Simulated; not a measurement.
# MgF2 (P4_2/mnm): Cu_i (void), q = 0, part 2 of 2

Aim: the structure, spin and electronic states of Cu_i (void) in MgF2 (P4_2/mnm) with charge 0. The model is a cell of 72 host atoms with 1 Cu put in.

Plane-wave PAW DFT, PBEsol; relaxation and single points of a defect supercell.

So far: The structure; Geometry, PBEsol.

### 3. Single point

Level of this step: plane-wave PAW DFT, PBEsol; single point of a neutral defect supercell on the structure relaxed with PBEsol; PAW set soft_1.

The relaxed structure is kept and the sampling changed to a 2×2×2 shifted mesh. This run also reports how far each state near the gap is spread, and the spin density at the nuclei.

The sampling is now a 2×2×2 shifted mesh.

q0_M1.point/input.yaml

```yaml
crystal:
  checkpoint: "../q0_M1.relax.run"
  host: checkpoint
basis:
  ecutwfc: 420
  xc_grid: 2
hamiltonian:
  xc: pbesol
  pseudopotentials: { kind: paw, paw: { folder: soft_1 }, xc_functional: pbe }
kpoints:
  mp_grid: { grid: [2, 2, 2], shift: [0.5, 0.5, 0.5] }
magnetization:
  spin_polarized: true
  initial_magnetization: 1
  spin_locking: { lock_magnetization: hard }
scf:
  occupations: { method: fermi_dirac, width: 0.01 }
  max_iter: 80
output:
  forces: true
  eigenvalues: true
  charged_corrections:
    epsilon: [2.03, 2.03, 2.06]
    static_epsilon: [5.73, 5.73, 4.84]
    defect_position: [0.0, 0.25, 0.25]
  eigenstates: { localisation: true }
  populations: true
  efg: {}
  band_densities: [{ bands: [v1, v1] }, { bands: [c1, c1] }]
  write_density: true
  write_potential: true
  volumetric_format: npy
  elf: true
checkpoint:
  read: "../q0_M1.relax.run"
  write: "../q0_M1.point.run"
  compress: false
  write_wavefunctions: false
  write_every: 100000
```

Command:

```
$ dft run input.yaml --threads 4 --pin off --max-ram 7536MiB --backend cpu --events-out ev --progress --plain --runs-dir out
```

Numbers of over 12 decimals in the logs are rounded to 6 here.

The program printed:

```text
[...]
crystal.checkpoint: the structure is that of <dir>, a `relax` run, at its step 6: its result, under pbesol at a charge of 0 e; 73 atoms read, 0 with a starting moment; crystal.structure_sha256 for this input is
[...]
Crystal: 73 atoms, lattice volume = 791.292 Å³
Basis set: ecut = 420 eV, 15483 PW (Γ), exchange–correlation on 128×128×128 points (8 copies of the dense FFT grid, shifted against one another)
Bands: 371, of which v1, the nominal top of the filled ones, is band 298 counted from 1 (297 counted from 0)
Symmetry: 1 space group operations
[...]
k-points: 4 of 8 (time reversal used)
[...]
Starting moments: Σ|m| = 1 μB on 73 of 73 sites; this step starts from the density that it was given
[...]
SCF iter   5: F=-91013.650247 eV  HF=-91013.650247 eV  |F-HF|=9.76e-9  |Δ(HF+E_count)|=   7.03e-9  Δρ=7.36e-7 (↑7.36e-7 ↓7.25e-7)  dr2=9.76e-9  dr2_m=1.02e-10  M=1.000 μB ∫|m|=1.035 μB  ethr=2.69e-12  ⟨swp⟩=7.0  Hψ=14144  notcnv=0
SCF 1 converged in 5 iterations: F = -91013.650247 eV  dr2 = 9.76e-9
[...]
SCF converged after 5 iterations
Magnetization: 1.0000 μB (298.0000 up, 297.0000 down)
Absolute magnetization: 1.0801 μB (∫|ρ↑−ρ↓|, with the PAW one-centre terms)
[...]
Per-site moments (μB) at R_I (Å): [(0.00583639, 0.804277), (0.00114235, 0.819746), (0.00099841, 0.812477), [... 70 left out ...]
Free energy (F): -91013.650247 eV
[...]
Internal energy: -91013.650247 eV  (E = F + TS)
E sigma→0 (E₀):  -91013.650247 eV
Fermi energy:    8.338347 (↑ 9.182601, ↓ 7.387457) eV
[...]
--- Forces (eV/Å), atoms counted from 1 ---
  atom   1  Mg     0.00471640    -0.00341000    -0.00069871
  atom   2  Mg    -0.00109853     0.00473842     0.00537497
  [... 3 atoms left out ...]
  atom   6  F     -0.00265933     0.00282766    -0.00259330
  [... 1 atom left out ...]
  atom   8  Mg    -0.00228947    -0.00285780     0.00187862
  [... 2 atoms left out ...]
  atom  11  F      0.00300628     0.00303862     0.00169147
  atom  12  F      0.00557023     0.00811817     0.01908182
  [... 13 atoms left out ...]
  atom  26  Mg     0.00281607     0.00183331     0.00179603
  [... 10 atoms left out ...]
  atom  37  Mg    -0.00277595     0.00155064    -0.00129628
  [... 2 atoms left out ...]
  atom  40  F      0.00172987    -0.00176694    -0.00175688
  [... 4 atoms left out ...]
  atom  45  F     -0.00297412    -0.00164789     0.00137589
  [... 27 atoms left out ...]
  atom  73  Cu     0.00109801     0.00023151    -0.00595939
  max |Σ_I F_I| component: 1.21e-5 eV/Å
--- PAW observables at the nuclei: V_zz in 10²¹ V/m², potentials from the cell's mean, atoms counted from 1 ---
  atom   1  Mg V_zz =    +0.715423   η = 0.2848   by run symmetry: allowed
            electrostatic potential = -1100.256934 V   contact ρ = 7790.936852 e/Å³   contact ρ_s (e/Å³): all electrons +0.454230, valence +0.450688
  [... 8 lines on atoms farther from the defect left out ...]
  atom   6  F  V_zz =    -2.604397   η = 0.5988   by run symmetry: allowed
[...]
atom   8  Mg V_zz =    +0.712626   η = 0.2886   by run symmetry: allowed
[...]
atom  11  F  V_zz =    -2.567649   η = 0.6124   by run symmetry: allowed
[...]
atom  12  F  V_zz =    -5.003303   η = 0.3990   by run symmetry: allowed
[...]
atom  26  Mg V_zz =    +0.714483   η = 0.2866   by run symmetry: allowed
[...]
atom  37  Mg V_zz =    +0.714045   η = 0.2888   by run symmetry: allowed
[...]
atom  40  F  V_zz =    -2.604815   η = 0.5976   by run symmetry: allowed
[...]
atom  45  F  V_zz =    -2.568185   η = 0.6112   by run symmetry: allowed
[...]
atom  73  Cu V_zz =    +1.040867   η = 0.0880   by run symmetry: allowed
[...]
--- Band table (eV; the first three rows and the last of 8) ---
[...]
[... further k-points left out ...]
--- Löwdin populations: 73 sites ---
  site symbol       q [e]    m [muB]
     0     Mg      8.3821     0.0296
     1     Mg      8.3552     0.0103
  [... 3 atoms left out ...]
     5      F      7.7356     0.0418
  [... 1 atom left out ...]
     7     Mg      8.3820     0.0294
  [... 2 atoms left out ...]
    10      F      7.7352     0.0422
    11      F      7.7698     0.0103
  [... 13 atoms left out ...]
    25     Mg      8.3820     0.0295
  [... 10 atoms left out ...]
    36     Mg      8.3821     0.0296
  [... 2 atoms left out ...]
    39      F      7.7356     0.0418
  [... 4 atoms left out ...]
    44      F      7.7352     0.0422
  [... 27 atoms left out ...]
    72     Cu     18.8529     0.5397
  spilling = 0.004349 (of n_electrons = 595.000000)
--- Band densities, each state counted as filled ---
  window                                       electrons  max residual (eV)  cut levels
  bands: [v1, v1]                    1.000000 + 1.000000             3.1e-4           0
  bands: [c1, c1]                    1.000000 + 1.000000             1.5e-4           0
```

Elapsed: 4 min, on 4 threads of Arm Neoverse V1, shared host; peak memory 5.4 GiB; 16 min of CPU time.

Under PBEsol at a 2×2×2 shifted mesh the largest force component on this structure is 0.02 eV/Å.

States next to the filling edge at the first k-point, on the run's own zero (eigenstates.tsv). The participation number counts the atoms that a state is spread over, of 73; bands count from 0.

```
spin  band  energy (eV)  occupation  participation  largest share on  share
down   291        2.385        1.00           41.6               F16   0.03
down   292        5.608        1.00            1.2              Cu73   0.92
down   293        5.893        1.00            1.1              Cu73   0.95
down   294        5.927        1.00            1.2              Cu73   0.92
down   295        5.930        1.00            1.2              Cu73   0.92
down   296        6.209        1.00            1.3              Cu73   0.89
down   297        8.566        0.00            7.6              Cu73   0.32
down   298       10.320        0.00           63.3              Cu73   0.05
down   299       11.091        0.00           52.6              Cu73   0.04
down   300       11.097        0.00           48.5              Cu73   0.05
down   301       11.743        0.00           48.8               F72   0.05
  up   292        5.487        1.00            1.2              Cu73   0.91
  up   293        5.779        1.00            1.1              Cu73   0.94
  up   294        5.815        1.00            1.2              Cu73   0.92
  up   295        5.819        1.00            1.2              Cu73   0.92
  up   296        6.113        1.00            1.3              Cu73   0.89
  up   297        8.110        1.00            6.8              Cu73   0.34
  up   298       10.255        0.00           65.5              Cu73   0.04
  up   299       10.971        0.00           35.8              Cu73   0.09
  up   300       10.974        0.00           40.4              Cu73   0.07
  up   301       11.619        0.00           27.9              Cu73   0.12
  up   302       11.807        0.00           44.3              Cu73   0.08
```

Under PBEsol at the first k-point of a 2×2×2 shifted mesh, the highest filled state is spin up, spread over 7 of 73 atoms, and the lowest empty one, 0.46 eV above it, is spin down, spread over 8 of 73 atoms.

Valence electrons by atom (Löwdin), nearest atoms first, with the excess over far atoms of the same element, which can also hold differences between inequivalent host sites (the log counts sites from 0):

```
atom  distance from the centre (Å)  electrons  excess
Cu73                          0.01     18.853       -
  F6                          2.18      7.736  -0.041
 F45                          2.18      7.735  -0.041
 F40                          2.18      7.736  -0.041
 F11                          2.18      7.735  -0.041
 Mg1                          2.59      8.382   0.037
Mg37                          2.59      8.382   0.037
Mg26                          2.59      8.382   0.037
```

The largest moments in the atoms' spheres: Cu73 0.11, F45 0.05, F11 0.05, F6 0.05, F40 0.05, F12 0.01 μB.

Contact couplings A = (2/3) μ0 ge μB gN μN ρs / (2S h), for each element's most abundant magnetic isotope:

```
atom  isotope  distance from the centre (Å)  contact spin density (e/Å³)  A (MHz)
Cu73     63Cu                          0.01                         29.8   5230.8
 F45      19F                          2.18                         1.40    872.5
 F11      19F                          2.18                         1.40    871.6
  F6      19F                          2.18                         1.39    868.4
 F40      19F                          2.18                         1.39    868.1
 F46      19F                          2.86                        0.445    277.5
 F12      19F                          2.86                        0.445    277.5
 F39      19F                          2.86                        0.442    275.3
  F5      19F                          2.87                        0.441    274.9
 F47      19F                          3.47                        0.138     85.8
```

Spin density in the ac plane at fractional y = 0.250, through the centre, with atoms of Mg and Cu within 0.45 Å of it.

Values in units of 1e-2 e/Å³, 13 rows by 16 columns, each cell a mean:
```
0.1 0.0 0.0 0.0 0.0 0.0 0.0 0.0 0.0 0.0 0.0 0.0 0.0 0.0 0.0 0.1
0.0 0.0 0.0 0.0 0.0 0.0 0.0 0.0 0.0 0.0 0.0 0.0 0.0 0.0 0.0 0.0
0.0 0.0 0.0 0.0 0.0 0.0 0.0 0.0 0.0 0.0 0.0 0.0 0.0 0.0 0.0 0.0
0.0 0.0 0.0 0.0 0.0 0.0 0.0 0.0 0.0 0.0 0.0 0.0 0.0 0.0 0.0 0.0
0.0 0.0 0.0 0.0 0.0 0.0 0.0 0.0 0.0 0.0 0.0 0.0 0.0 0.0 0.0 0.0
0.1 0.0 0.0 0.0 0.0 0.0 0.0 0.0 0.0 0.0 0.0 0.0 0.0 0.0 0.0 0.1
0.4 0.3 0.1 0.0 0.0 0.0 0.0 0.0 0.0 0.0 0.0 0.0 0.0 0.1 0.2 0.3
2.0 1.2 0.4 0.1 0.1 0.0 0.0 0.0 0.0 0.0 0.0 0.0 0.1 0.3 0.9 1.8
2.1 3.0 1.0 0.3 0.1 0.0 0.0 0.0 0.0 0.0 0.0 0.0 0.2 0.6 2.4 2.6
0.4 3.3 3.0 0.8 0.1 0.0 0.0 0.0 0.0 0.0 0.0 0.1 0.5 2.0 4.4 0.0
1.3 4.7 3.2 0.7 0.2 0.1 0.0 0.0 0.0 0.0 0.0 0.2 0.2 2.3 4.7 2.5
2.6 1.9 1.0 0.2 0.1 0.0 0.0 0.0 0.0 0.0 0.0 0.1 0.1 0.7 1.6 2.5
0.5 0.2 0.0 0.0 0.0 0.0 0.0 0.0 0.0 0.0 0.0 0.0 0.0 0.0 0.1 0.5
```
Columns run along a (9.3 Å), rows up along c (9.2 Å). Atoms in or near the plane, at fractional coordinates: Mg at (0.26, 0.16), Mg at (0.25, 0.50), Mg at (0.25, 0.83), Mg at (0.74, 0.16), Mg at (0.75, 0.50), Mg at (0.75, 0.83), Cu at (0.00, 0.25).

Valence density in the ac plane at fractional y = 0.250, through the centre, with atoms of Mg and Cu within 0.45 Å of it. It is the smooth field of the valence electrons, not physical close to the nuclei.

Ten steps, logarithmic in the rise over the least value, from '_' (0 e/Å³) to '@' (50 e/Å³), each cell a mean:
```
__________________..____________....________________
____________________________________________________
__________::++==..__________________::++==..________
__________++%%##--__________________++%%##--________
__________==##**::__________________==##**::________
__________..--::____________________..::::__________
____________________________________________________
______....______....______________..______....______
________..__________________________________..______
____________________________________________________
__________::++==..__________________--++==..________
__________++%%##==________________..**%%##::________
__________==##**--__________________==##**..________
____________::..____________________..::..__________
____________________________________________________
::..____________....____________....______________..
**==..____________..______________..____________::++
@@##::________________________________________..==%%
%%**::____..====::__________________--++--____..--##
==::..____--####++________________::**%%**..____..--
__________::**##==________________::**##++..________
____________::--..__________________::--..__________
____________________________________________________
________..______....____________....________..______
```
Columns run along a (9.3 Å), rows up along c (9.2 Å). Atoms in or near the plane, at fractional coordinates: Mg at (0.26, 0.16), Mg at (0.25, 0.50), Mg at (0.25, 0.83), Mg at (0.74, 0.16), Mg at (0.75, 0.50), Mg at (0.75, 0.83), Cu at (0.00, 0.25).

ELF of down spins in the ac plane at fractional y = 0.250, through the centre, with atoms of Mg and Cu within 0.45 Å of it. It is the smooth field of the valence electrons, not physical close to the nuclei.

Ten even steps from '0' (0.01) to '9' (0.63), each cell a mean:
```
00367412687300158841267520
00122100243100013310012100
00000344100000000024410000
00001423300000000142330000
00000434200000000043420000
00011122111000001112201100
00255201464100025520146410
01588412787300148851279730
01477412675200036741168630
00133100131000012210023200
00000244100000000034410000
00000423400000000142330000
00000444300000000144420000
00000021011000001112100000
10012101464100035520022001
21113212797300158841132112
32112202686200147741121123
93211000132000013210011126
63210144200000000134301224
22210432400000000242410122
11100343400000000243410111
00011023100000001023101100
00245200354100025420145310
01478512798400158841278620
```
Columns run along a (9.3 Å), rows up along c (9.2 Å). Atoms in or near the plane, at fractional coordinates: Mg at (0.26, 0.16), Mg at (0.25, 0.50), Mg at (0.25, 0.83), Mg at (0.74, 0.16), Mg at (0.75, 0.50), Mg at (0.75, 0.83), Cu at (0.00, 0.25).

From the caveats of place-levels on the PBEsol run of this state at a 2×2×2 shifted mesh, each cut to its opening words:

- charge 0 (1 μB): its displacements don't fall off away from the defect: farther atoms stand 0.03 Å off the host's places
- charge 0 (1 μB): flagged: stability check not made

### 4. What came out

| Property | Result |
| --- | --- |
| charge | 0 |
| total moment | 1.00 μB, locked in the input |
| energy gained in the first finished relaxation of this state as set up | 2.94 eV, from the start as set up |
| largest displacement from the places given at the start | 0.35 Å |
| neighbours of Cu73 | F 2.18, F 2.18, F 2.19, F 2.19, Mg 2.59, Mg 2.59, Mg 2.59, Mg 2.59 Å |
| highest filled state at the first k-point | spin up, spread over 7 of 73 atoms |
| lowest empty state at the first k-point | 0.46 eV above it, spin down, spread over 8 of 73 atoms |
| largest contact hyperfine coupling | 5231 MHz (63Cu, Cu73) |

At charge 0 the cell relaxes by 2.94 eV from its start (a figure that depends in part on that start) in its first finished relaxation; after the last one (PBEsol) atoms stand up to 0.35 Å from the places given at the start; at the first k-point the highest filled state is spread over 7 of 73 atoms and the lowest empty one lies 0.46 eV above it. place-levels (PBEsol) holds charge 0 at 1 μB, and puts (+1/0) at 5.83 eV above the valence top, with a gap of 6.89 eV. The energy fell by 2.945 eV from the randomly displaced start; against the sites as typed, F45 ends farthest off, by 0.35 Å. Keep in mind: PBEsol makes the gap too small and tends to spread out bound carriers.

[Logs are printed without paths, hosts, clocks, repeated set-up lines and the standing remarks that a program may print on its own settings, such as how far it seeks lower states.]

[Hosts, paths, dates, database ids (printed as entryN), source tags and the programs' standing remarks are cut or masked in the printed files.]

[A defect's name tells the site on which it was built; relaxed atoms can leave that site.]

[For some hosts the program warned that the k-mesh of the response run may be too coarse for force constants and the static dielectric constant; such warnings are not shown here.]
